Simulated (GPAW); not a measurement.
# LiBr (Fm-3m): refractive index against wavelength

The refractive index of LiBr (Fm-3m) below the direct gap (4.94 eV on the mesh) is read from one computed spectrum, n = √(Re ε).

Cell: a, b, c = 3.890, 3.890, 3.890 Å (primitive vectors), 2 atoms.

Method: GPAW 26.7.0, PBE, RPA, k-mesh 11×11×11, local fields up to 60 eV, Lorentzian half width 0.15 eV.

Launch of the response step: `OMP_NUM_THREADS=1 python df.py`. The run took 85 s, its band step included, on 1 thread of Arm Neoverse V1, on a shared host.

```tsv
wavelength (nm)	photon energy E (eV)	n
850	1.459	1.7853
700	1.771	1.7946
633	1.959	1.8012
532	2.331	1.8171
450	2.755	1.8401
405	3.061	1.8606
365	3.397	?
```

In the single-oscillator model n² − 1 = E₀E_d/(E₀² − E²), so 1/(n² − 1) = E₀/E_d − E²/(E₀E_d) is linear in E².

Working, on the rows shown:

| x = E² (eV²) | y = 1/(n² − 1) |
| --- | --- |
| 2.12762 | 0.457185 |
| 3.13716 | 0.450331 |
| 3.83641 | 0.445569 |
| 5.43137 | 0.434433 |
| 7.59115 | 0.419117 |
| 9.37179 | 0.406202 |

Means: x̄ = 5.2493, ȳ = 0.43547. Σ(x − x̄)(y − ȳ) = -0.2726, Σ(x − x̄)² = 38.71. Slope = -0.2726 / 38.71 = -0.007041; intercept = ȳ − slope · x̄ = 0.47243. Turned back into n, the line misses the rows shown by at most 0.0004.

Problem. What does the fit predict for the withheld row, and how well does it do?

Solution. At x = 11.538 the line gives y = 0.39119, that is 1.8858. The run gave 1.8878, so the extrapolation is off by 0.002, 1.9 % of the range in the table.

Refitted with all rows, the slope is -0.007126 and the intercept 0.47279. These give E₀ = √(intercept/−slope) = 8.15 eV and E_d = E₀/intercept = 17.2 eV; E₀ is 1.7 times the direct gap. The electronic limit at long wavelengths, without lattice vibrations, is n = √(1 + 1/intercept) = 1.765. Excitons are left out; PBE gaps are as a rule too small. The values come from a sum over the points of one k-mesh and carry its error, which grows as the direct gap shrinks. Spin-orbit coupling is left out.

[Logs are printed without paths, hosts, clocks, repeated set-up lines and the standing remarks that a program may print on its own settings, such as how far it seeks lower states.]
